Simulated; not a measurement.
# H_O in Li3VO4 (Pmn2_1), charge +1

How does the lattice of Li3VO4 (Pmn2_1) respond to H_O at charge +1, and which states lie at the filling edge? The model is a cell of 64 host atoms with 1 O taken out and 1 H put in.

Program: an electronic-structure code. Level of theory: plane-wave PAW DFT, PBEsol; relaxation and single points of a defect supercell at fixed charge in a uniform background. Results are calculated unless marked as measured.

## Step 1: Starting point

The cell holds 64 atoms: 24 Li, 8 V, 31 O and 1 H. Cell: a = 9.648 Å, b = 9.648 Å, c = 9.648 Å, α = 98.7°, β = 111.7°, γ = 118.7°. It derives from Li3VO4 (space group Pmn2_1). Nearest the centre at fractional (0.645, 0.668, 0.702): H52 at 0.00 Å, V32 at 1.72 Å, Li10 at 1.96 Å, Li16 at 1.98 Å, Li24 at 1.98 Å, O61 at 2.77 Å, O56 at 2.82 Å, O47 at 2.83 Å. The cell carries charge +1.

Screening for the image-charge correction: ε∞ = (3.25, 3.13, 3.33), ε0 = (6.65, 6.29, 7.70), from a response run on this crystal (DFPT, PBEsol) at that run's own cell.

The cell's shortest repeat is 9.6 Å.

## Step 2: Relaxing the atoms, PBEsol

Each atom starts 0.05 Å or so off its site in a random direction. Forces are taken at one point at (¼, ¼, ¼). The cell holds 1 electron fewer than the neutral one, with a uniform background that keeps it neutral on the whole.

Input file qp1.relax/input.yaml:

```yaml
crystal:
  lattice:
    - [-6.28601216, 5.41796067, 4.92165736]
    - [6.28601216, -5.41796067, 4.92165736]
    - [6.28601216, 5.41796067, -4.92165736]
  atoms:
    - { symbol: Li, position: [0.33914451, 0.12883353, 0.45779915] }
    - { symbol: Li, position: [0.33914451, 0.62883353, 0.95779915] }
    - { symbol: Li, position: [0.83914451, 0.12883353, 0.95779915] }
    - { symbol: Li, position: [0.83914451, 0.62883353, 0.45779915] }
    - { symbol: Li, position: [0.42103438, 0.38134536, 0.29220085] }
    - { symbol: Li, position: [0.42103438, 0.88134536, 0.79220085] }
    - { symbol: Li, position: [0.92103438, 0.38134536, 0.79220085] }
    - { symbol: Li, position: [0.92103438, 0.88134536, 0.29220085] }
    - { symbol: Li, position: [0.42103438, 0.12883353, 0.03968902] }
    - { symbol: Li, position: [0.42103438, 0.62883353, 0.53968902] }
    - { symbol: Li, position: [0.92103438, 0.12883353, 0.53968902] }
    - { symbol: Li, position: [0.92103438, 0.62883353, 0.03968902] }
    - { symbol: Li, position: [0.33914451, 0.38134536, 0.71031098] }
    - { symbol: Li, position: [0.33914451, 0.88134536, 0.21031098] }
    - { symbol: Li, position: [0.83914451, 0.38134536, 0.21031098] }
    - { symbol: Li, position: [0.83914451, 0.88134536, 0.71031098] }
    - { symbol: Li, position: [0.08861835, 0.25533765, 0.33328069] }
    - { symbol: Li, position: [0.08861835, 0.75533765, 0.83328069] }
    - { symbol: Li, position: [0.58861835, 0.25533765, 0.83328069] }
    - { symbol: Li, position: [0.58861835, 0.75533765, 0.33328069] }
    - { symbol: Li, position: [0.17205696, 0.25533765, 0.91671931] }
    - { symbol: Li, position: [0.17205696, 0.75533765, 0.41671931] }
    - { symbol: Li, position: [0.67205696, 0.25533765, 0.41671931] }
    - { symbol: Li, position: [0.67205696, 0.75533765, 0.91671931] }
    - { symbol: V, position: [0.08546854, 0.00052658, 0.08494196] }
    - { symbol: V, position: [0.08546854, 0.50052658, 0.58494196] }
    - { symbol: V, position: [0.58546854, 0.00052658, 0.58494196] }
    - { symbol: V, position: [0.58546854, 0.50052658, 0.08494196] }
    - { symbol: V, position: [0.16558462, 0.00052658, 0.66505804] }
    - { symbol: V, position: [0.16558462, 0.50052658, 0.16505804] }
    - { symbol: V, position: [0.66558462, 0.00052658, 0.16505804] }
    - { symbol: V, position: [0.66558462, 0.50052658, 0.66505804] }
    - { symbol: O, position: [0.21519257, 0.1676592, 0.27234663] }
    - { symbol: O, position: [0.21519257, 0.6676592, 0.77234663] }
    - { symbol: O, position: [0.71519257, 0.1676592, 0.77234663] }
    - { symbol: O, position: [0.71519257, 0.6676592, 0.27234663] }
    - { symbol: O, position: [0.41314872, 0.32682811, 0.08632061] }
    - { symbol: O, position: [0.41314872, 0.82682811, 0.58632061] }
    - { symbol: O, position: [0.91314872, 0.32682811, 0.58632061] }
    - { symbol: O, position: [0.91314872, 0.82682811, 0.08632061] }
    - { symbol: O, position: [0.21519257, 0.44284594, 0.54753337] }
    - { symbol: O, position: [0.21519257, 0.94284594, 0.04753337] }
    - { symbol: O, position: [0.71519257, 0.44284594, 0.04753337] }
    - { symbol: O, position: [0.71519257, 0.94284594, 0.54753337] }
    - { symbol: O, position: [0.14531257, 0.44284594, 0.97765337] }
    - { symbol: O, position: [0.14531257, 0.94284594, 0.47765337] }
    - { symbol: O, position: [0.64531257, 0.44284594, 0.47765337] }
    - { symbol: O, position: [0.64531257, 0.94284594, 0.97765337] }
    - { symbol: O, position: [0.14531257, 0.1676592, 0.70246663] }
    - { symbol: O, position: [0.14531257, 0.6676592, 0.20246663] }
    - { symbol: O, position: [0.64531257, 0.1676592, 0.20246663] }
    - { symbol: H, position: [0.64531257, 0.6676592, 0.70246663] }
    - { symbol: O, position: [0.37002561, 0.05452162, 0.81550399] }
    - { symbol: O, position: [0.37002561, 0.55452162, 0.31550399] }
    - { symbol: O, position: [0.87002561, 0.05452162, 0.31550399] }
    - { symbol: O, position: [0.87002561, 0.55452162, 0.81550399] }
    - { symbol: O, position: [0.48901763, 0.05452162, 0.43449601] }
    - { symbol: O, position: [0.48901763, 0.55452162, 0.93449601] }
    - { symbol: O, position: [0.98901763, 0.05452162, 0.93449601] }
    - { symbol: O, position: [0.98901763, 0.55452162, 0.43449601] }
    - { symbol: O, position: [0.49050749, 0.32682811, 0.66367939] }
    - { symbol: O, position: [0.49050749, 0.82682811, 0.16367939] }
    - { symbol: O, position: [0.99050749, 0.32682811, 0.16367939] }
    - { symbol: O, position: [0.99050749, 0.82682811, 0.66367939] }
  host:
    repeats: [1, 1, 1]
    atoms:
      - { symbol: Li, position: [0.33914451, 0.12883353, 0.45779915] }
      - { symbol: Li, position: [0.33914451, 0.62883353, 0.95779915] }
      # ... 62 more atoms of the perfect host
total_charge: 1
basis:
  ecutwfc: 420
  xc_grid: 2
hamiltonian:
  xc: pbesol
kpoints:
  mp_grid: { grid: [1, 1, 1], shift: [0.25, 0.25, 0.25] }
scf:
  occupations: { method: fixed }
  max_iter: 80
output:
  forces: true
  charged_corrections:
    epsilon: [3.25, 3.13, 3.33]
    static_epsilon: [6.65, 6.29, 7.7]
    defect_position: [0.645313, 0.667659, 0.702467]
relax:
  f_tol: 0.02
  max_steps: 80
  random_displacement: { amplitude: 0.05, seed: 4824 }
checkpoint:
  write: "../qp1.relax.run"
  compress: false
  write_wavefunctions: true
  write_every: 100000
```

Launch:

```console
> dft run input.yaml --threads 4 --pin off --max-ram 7536MiB --backend cpu --events-out ev --progress --plain --runs-dir out
```

Numbers of over 12 decimals in the logs are rounded to 6 here.

Log:

```text
[... repeated set-up lines and file paths are left out, and long positions are rounded to six places ...]
Engine: dft, aarch64-unknown-linux-gnu
Pseudopotentials: kind: paw
Pseudopotential: Li, paw, valence charge 3, recommended cutoff 420 eV (normal), Li.paw
Pseudopotential: V, paw, valence charge 13, recommended cutoff 420 eV (normal), V.paw
Pseudopotential: O, paw, valence charge 6, recommended cutoff 420 eV (normal), O.paw
Pseudopotential: H, paw, valence charge 1, recommended cutoff 420 eV (normal), H.paw
Functional definition: PBEsol
  exchange = pbesol_x
  correlation = pbesol_c
Crystal: 64 atoms, lattice volume = 670.475 Å³
Basis set: ecut = 420 eV, 13091 PW (Γ), exchange–correlation on 144×144×144 points (8 copies of the dense FFT grid, shifted against one another)
Bands: 245, of which v1, the nominal top of the filled ones, is band 181 counted from 1 (180 counted from 0)
Symmetry: 1 space group operations
k-points: 1
Non-local potential: Li, projectors of the file, l = 0: 3, l = 1: 2, l = 2: 1
Non-local potential: V, projectors of the file, l = 0: 3, l = 1: 2, l = 2: 3, l = 3: 1
Non-local potential: O, projectors of the file, l = 0: 2, l = 1: 2, l = 2: 1
Non-local potential: H, projectors of the file, l = 0: 2, l = 1: 1
PAW form: soft (Blöchl's): semilocal exchange-correlation on the pseudo side does not see the compensation charge
PAW frozen core: V, regenerated for the run's functional, and the local potential with it (the file was generated under x = pbe(κ = 0.804, μ = 0.219515), c = pbe(β = 0.066725))
PAW frozen core: O, regenerated for the run's functional, and the local potential with it (the file was generated under x = pbe(κ = 0.804, μ = 0.219515), c = pbe(β = 0.066725))
PAW one-centre angular grid: Li, 110 points (default); XC on 64 Gauss nodes
PAW one-centre angular grid: V, 590 points (default); XC on 64 Gauss nodes
PAW one-centre angular grid: O, 110 points (default); XC on 64 Gauss nodes
PAW one-centre angular grid: H, 110 points (default); XC on 64 Gauss nodes
Initial density: superposition of atomic densities (neutral atoms scaled as one to the charged cell's electrons: chi_scale 0, normalization atom), corrected by the library's trained network
Initial wavefunctions: pseudopotential atomic-orbital guess
Functional: x = pbesol(κ = 0.804, μ = 0.123457), c = pbesol(β = 0.046)
SCF iter   1: F=—  HF=-45430.778675 eV  |F-HF|=—  |Δ(HF+E_count)|=         —  Δρ=1.54e-2  dr2=2.17e0  ethr=1.77e-3  ⟨swp⟩=4.0  Hψ=634  notcnv=0  defer=59
preconditioner: auto → Resta (q_TF=auto, 2.462 Å⁻¹)  ε∞=4.8  [insulator: Δε(μ)=2.834 eV  Ē_g=11.637 eV  n_scr=170 (ndim 8)  ℏωp=22.7 eV  f_vac=0.041  ε∞_Penn≈4.8]
SCF iter   2: F=—  HF=-45430.722047 eV  |F-HF|=—  |Δ(HF+E_count)|=   5.66e-2  Δρ=1.66e-2  dr2=2.00e0  ethr=5.99e-4  ⟨swp⟩=3.0  Hψ=434  notcnv=0  defer=62
SCF iter   3: F=—  HF=-45430.448471 eV  |F-HF|=—  |Δ(HF+E_count)|=   2.74e-1  Δρ=2.47e-3  dr2=1.11e-1  ethr=5.52e-4  ⟨swp⟩=2.0  Hψ=280  notcnv=0  defer=62
SCF iter   4: F=—  HF=-45430.411580 eV  |F-HF|=—  |Δ(HF+E_count)|=   3.69e-2  Δρ=1.49e-3  dr2=2.71e-2  ethr=3.06e-5  ⟨swp⟩=2.0  Hψ=323  notcnv=0  defer=62
SCF iter   5: F=—  HF=-45430.408677 eV  |F-HF|=—  |Δ(HF+E_count)|=   2.90e-3  Δρ=1.79e-3  dr2=2.72e-2  ethr=7.49e-6  ⟨swp⟩=3.0  Hψ=401  notcnv=0  defer=62
SCF iter   6: F=—  HF=-45430.404584 eV  |F-HF|=—  |Δ(HF+E_count)|=   4.09e-3  Δρ=4.83e-4  dr2=2.14e-3  ethr=7.49e-6  ⟨swp⟩=2.0  Hψ=320  notcnv=0  defer=62
SCF iter   7: F=—  HF=-45430.404195 eV  |F-HF|=—  |Δ(HF+E_count)|=   3.89e-4  Δρ=4.32e-4  dr2=1.39e-3  ethr=5.92e-7  ⟨swp⟩=2.0  Hψ=396  notcnv=0  defer=62
SCF iter   8: F=—  HF=-45430.404082 eV  |F-HF|=—  |Δ(HF+E_count)|=   1.13e-4  Δρ=1.86e-4  dr2=2.76e-4  ethr=3.83e-7  ⟨swp⟩=2.0  Hψ=337  notcnv=0  defer=62
SCF iter   9: F=—  HF=-45430.404075 eV  |F-HF|=—  |Δ(HF+E_count)|=   7.96e-6  Δρ=7.44e-5  dr2=3.70e-5  ethr=7.62e-8  ⟨swp⟩=2.0  Hψ=278  notcnv=0  defer=62
SCF iter  10: F=—  HF=-45430.404086 eV  |F-HF|=—  |Δ(HF+E_count)|=   1.11e-5  Δρ=4.12e-5  dr2=1.27e-5  ethr=2.76e-9  ⟨swp⟩=3.0  Hψ=611  notcnv=0
SCF iter  11: F=-45430.404085 eV  HF=-45430.404086 eV  |F-HF|=4.65e-7  |Δ(HF+E_count)|=   2.77e-7  Δρ=1.86e-5  dr2=2.53e-6  ethr=2.76e-9  ⟨swp⟩=3.0  Hψ=576  notcnv=0
SCF 1 converged in 11 iterations: F = -45430.404085 eV  dr2 = 2.53e-6
  greatest PAW one-centre occupation: 1.000 electrons in one spin orbital (limit 2), on the Li atom at site 12 (counted from 0), in its partial waves of l = 0
relax step   1: F+E_penalty+E_count = -45430.40408545 eV  Δ(F+E_penalty+E_count) = +0.000e0 eV  max|allowed force component| = 3.850e0 eV/Å  Δτ_max = 0.0000 Å  (11 SCF iters, dr2 threshold 1.00e-5 eV, accepted)
[... the SCF cycles and remarks between the steps are left out from here to the last step ...]
relax step   2: F+E_penalty+E_count = -45431.68892999 eV  Δ(F+E_penalty+E_count) = -1.285e0 eV  max|allowed force component| = 1.751e0 eV/Å  Δτ_max = 0.1290 Å  (8 SCF iters, dr2 threshold 1.00e-4 eV, accepted)
relax step   3: F+E_penalty+E_count = -45432.06994724 eV  Δ(F+E_penalty+E_count) = -3.810e-1 eV  max|allowed force component| = 2.329e-1 eV/Å  Δτ_max = 0.1132 Å  (7 SCF iters, dr2 threshold 1.00e-4 eV, accepted)
relax step   4: F+E_penalty+E_count = -45432.08683674 eV  Δ(F+E_penalty+E_count) = -1.689e-2 eV  max|allowed force component| = 1.575e-1 eV/Å  Δτ_max = 0.1435 Å  (9 SCF iters, dr2 threshold 3.39e-6 eV, accepted)
relax step   5: F+E_penalty+E_count = -45432.10637519 eV  Δ(F+E_penalty+E_count) = -1.954e-2 eV  max|allowed force component| = 3.279e-2 eV/Å  Δτ_max = 0.1273 Å  (9 SCF iters, dr2 threshold 1.55e-6 eV, accepted)
relax step   6: F+E_penalty+E_count = -45432.10719873 eV  Δ(F+E_penalty+E_count) = -8.235e-4 eV  max|allowed force component| = 2.047e-2 eV/Å  Δτ_max = 0.0082 Å  (8 SCF iters, accepted)
relax step   7: F+E_penalty+E_count = -45432.10765493 eV  Δ(F+E_penalty+E_count) = -4.562e-4 eV  max|allowed force component| = 2.838e-2 eV/Å  Δτ_max = 0.0351 Å  (9 SCF iters, accepted)
SCF iter   1: F=—  HF=-45432.108190 eV  |F-HF|=—  |Δ(HF+E_count)|=         —  Δρ=2.75e-4  dr2=4.52e-4  ethr=1.08e-6  ⟨swp⟩=4.0  Hψ=431  notcnv=0  defer=62
SCF iter   2: F=—  HF=-45432.108136 eV  |F-HF|=—  |Δ(HF+E_count)|=   5.36e-5  Δρ=1.82e-4  dr2=1.75e-4  ethr=1.25e-7  ⟨swp⟩=3.0  Hψ=418  notcnv=0  defer=61
SCF iter   3: F=—  HF=-45432.108113 eV  |F-HF|=—  |Δ(HF+E_count)|=   2.30e-5  Δρ=1.19e-4  dr2=1.01e-4  ethr=4.84e-8  ⟨swp⟩=2.0  Hψ=369  notcnv=0  defer=59
SCF iter   4: F=—  HF=-45432.108103 eV  |F-HF|=—  |Δ(HF+E_count)|=   9.92e-6  Δρ=5.35e-5  dr2=2.20e-5  ethr=2.79e-8  ⟨swp⟩=2.0  Hψ=305  notcnv=0  defer=59
SCF iter   5: F=—  HF=-45432.107865 eV  |F-HF|=—  |Δ(HF+E_count)|=   2.39e-4  Δρ=1.32e-5  dr2=1.27e-6  ethr=6.09e-9  ⟨swp⟩=2.0  Hψ=334  notcnv=0  defer=59
SCF iter   6: F=—  HF=-45432.107865 eV  |F-HF|=—  |Δ(HF+E_count)|=   2.93e-7  Δρ=1.39e-5  dr2=1.46e-6  ethr=3.50e-10  ⟨swp⟩=2.0  Hψ=353  notcnv=0  defer=59
SCF iter   7: F=-45432.107865 eV  HF=-45432.107865 eV  |F-HF|=1.42e-8  |Δ(HF+E_count)|=   7.55e-8  Δρ=3.62e-6  dr2=8.54e-8  ethr=2.76e-11  ⟨swp⟩=2.0  Hψ=729  notcnv=0
SCF 8 converged in 7 iterations: F = -45432.107865 eV  dr2 = 8.54e-8
relax step   8: F+E_penalty+E_count = -45432.10786482 eV  Δ(F+E_penalty+E_count) = -2.099e-4 eV  max|allowed force component| = 8.401e-3 eV/Å  Δτ_max = 0.0060 Å  (7 SCF iters, accepted)
NSCF: frozen V_eff on 1 k-points
the band table was solved once a step of the walk had ended and its energy, with any forces and stress, was formed, with the checks that follow a solve (1037 applications of the Hamiltonian). They found nothing against the state; [...]
SCF converged after 7 iterations
Free energy (F): -45432.107865 eV
Harris-Foulkes:  -45432.107865 eV  (|F-HF|=1.42e-8)
Internal energy: -45432.107865 eV  (E = F + TS)
E sigma→0 (E₀):  -45432.107865 eV
Fermi energy:    2.942802 eV
--- Per-component energies (eV) ---
  E_band       = -4943.316871
  E_kinetic    = 8660.369351
  E_local      = -29187.815931  (includes V_loc(G=0)·N_el)
  E_nonlocal   = 311.624931
  E_hartree    = 11382.162810
  E_xc         = -3560.481314
  E_vxc        = -4561.462390  (∫ρ·V_xc dr)
  E_paw        = -13862.084193  (= ΣΔE_a)
  E_vpaw       = -2930.432953  (= ΣTr[D̂ρ^β])
  E_aug_tail   = 0.077661  (compensation charges beyond the density's cutoff)
  E_ewald      = -19178.252539
  E_core_change = 2.291358  (= ΣΔE_core)
  E_smearing   = -0.000000  (= −TS)
  E_closure    = -0.000000  (closes the sum)
  E_deformation_potential = 14.917187  (in the stress; not in F)
  Σ components = -45432.107865   (vs F -45432.107865, Δ=0.00e0)
--- Forces (eV/Å), atoms counted from 1 ---
  atom   1  Li    -0.00070517     0.00047469    -0.00063485
  atom   2  Li     0.00112302    -0.00095118     0.00147764
  [... 7 atoms left out ...]
  atom  10  Li    -0.00046463    -0.00037851     0.00058181
  [... 2 atoms left out ...]
  atom  13  Li    -0.00044204    -0.00093325    -0.00004777
  [... 2 atoms left out ...]
  atom  16  Li     0.00138734     0.00040458     0.00243765
  [... 7 atoms left out ...]
  atom  24  Li     0.00087800     0.00124001     0.00163102
  [... 7 atoms left out ...]
  atom  32  V      0.00043805    -0.00096624     0.00236245
  [... 14 atoms left out ...]
  atom  47  O     -0.00081062     0.00075837    -0.00092263
  [... 4 atoms left out ...]
  atom  52  H      0.00206397    -0.00128067     0.00008298
  [... 3 atoms left out ...]
  atom  56  O      0.00129086    -0.00019076    -0.00371275
  [... 4 atoms left out ...]
  atom  61  O     -0.00111798     0.00298435     0.00134302
  [... 2 atoms left out ...]
  atom  64  O      0.00254340    -0.00251761    -0.00699417
  max |Σ_I F_I| component: 6.06e-5 eV/Å
--- Charged-cell corrections in eV (Makov–Payne, q = +1.000 e, ε = [6.650, 6.290, 7.700]) ---
  F (periodic)     = -45432.107865  (uncorrected; the corrections below are reported, never added to it)
  E_corr1          = +0.345639  (monopole, q²α_M/2ε̄L, of the cell on which ε is isotropic)
  F Makov-Payne    = -45431.762226  (F + E_corr1; no measured alignment; for a localised charge, not one spread in a band: unchecked)
  no potential alignment in this run, which stands beside a crystal: run the host's input off dft write-host-input, and read the two finished runs by dft place-levels (neither reads a slab, a wire or a sheet, whose cell leaves a vacuum)
--- Band table (eV) ---
  k-point 0: bands = ["-60.2899", "-59.8490", "-59.8084", "-59.8025", [... 237 left out ...] "13.6024", "13.6290", "13.6494", "13.7316"]
--- Relaxed structure (8 steps of the walk, 8 accepted, 0 SCFs on fresh bases) ---
  F+E_penalty+E_count = -45432.10786482 eV   max|allowed force component| = 8.401e-3 eV/Å
  atoms:
    - { symbol: Li, position: [0.333619, 0.123537, 0.454337] }
    - { symbol: Li, position: [0.339281, 0.629060, 0.959351] }
    [... 7 atoms left out ...]
    - { symbol: Li, position: [0.400661, 0.623321, 0.526037] }
    [... 2 atoms left out ...]
    - { symbol: Li, position: [0.329711, 0.376351, 0.712839] }
    [... 2 atoms left out ...]
    - { symbol: Li, position: [0.875031, 0.921704, 0.712464] }
    [... 7 atoms left out ...]
    - { symbol: Li, position: [0.674110, 0.762036, 0.938681] }
    [... 7 atoms left out ...]
    - { symbol: V, position: [0.668410, 0.494415, 0.664005] }
    [... 14 atoms left out ...]
    - { symbol: O, position: [0.646430, 0.445437, 0.479485] }
    [... 4 atoms left out ...]
    - { symbol: H, position: [0.646635, 0.659401, 0.699501] }
    [... 3 atoms left out ...]
    - { symbol: O, position: [0.869929, 0.555771, 0.815639] }
    [... 4 atoms left out ...]
    - { symbol: O, position: [0.493047, 0.331290, 0.664538] }
    [... 2 atoms left out ...]
    - { symbol: O, position: [0.989695, 0.823059, 0.664487] }
```

It took 66 s on 4 threads of Arm Neoverse V1, shared host; peak memory 1.3 GiB.

Relaxation path:

```csv
step,energy less that of the first step (eV),largest force component (eV/Å)
1,0.0000,3.8505
2,-1.2848,1.7510
3,-1.6659,0.2329
4,-1.6828,0.1575
5,-1.7023,0.0328
6,-1.7031,0.0205
7,-1.7036,0.0284
8,-1.7038,0.0084
```

The atoms that moved most (Å, from the sites as typed, ahead of the random displacement, the mean shift of all atoms taken out):

```csv
atom,dx,dy,dz,length
Li16,0.036,-0.018,0.367,0.369
Li24,0.162,0.088,-0.063,0.195
Li10,0.002,-0.160,-0.058,0.170
Li13,0.038,-0.016,-0.081,0.091
H52,-0.084,0.030,-0.017,0.091
O49,0.007,-0.001,-0.079,0.080
V32,-0.068,0.037,-0.009,0.078
Li19,0.008,0.053,-0.034,0.063
```

The largest force component ends at 0.0084 eV/Å, within the tolerance of 0.02 eV/Å. The energy fell by 1.70 eV, counted from the randomly displaced start.

Neighbours of H52 at the end:

```csv
atom,distance (Å)
V32,1.704
Li10,2.157
Li24,2.232
Li16,2.372
O61,2.672
O47,2.727
O56,2.742
Li13,3.035
O64,3.088
```

[end of part 1 of 2]

[Logs are printed without paths, hosts, clocks, repeated set-up lines and the standing remarks that a program may print on its own settings, such as how far it seeks lower states.]

[Hosts, paths, dates, database ids (printed as entryN), source tags and the programs' standing remarks are cut or masked in the printed files.]

[A defect's name tells the site on which it was built; relaxed atoms can leave that site.]

[For some hosts the program warned that the k-mesh of the response run may be too coarse for force constants and the static dielectric constant; such warnings are not shown here.]
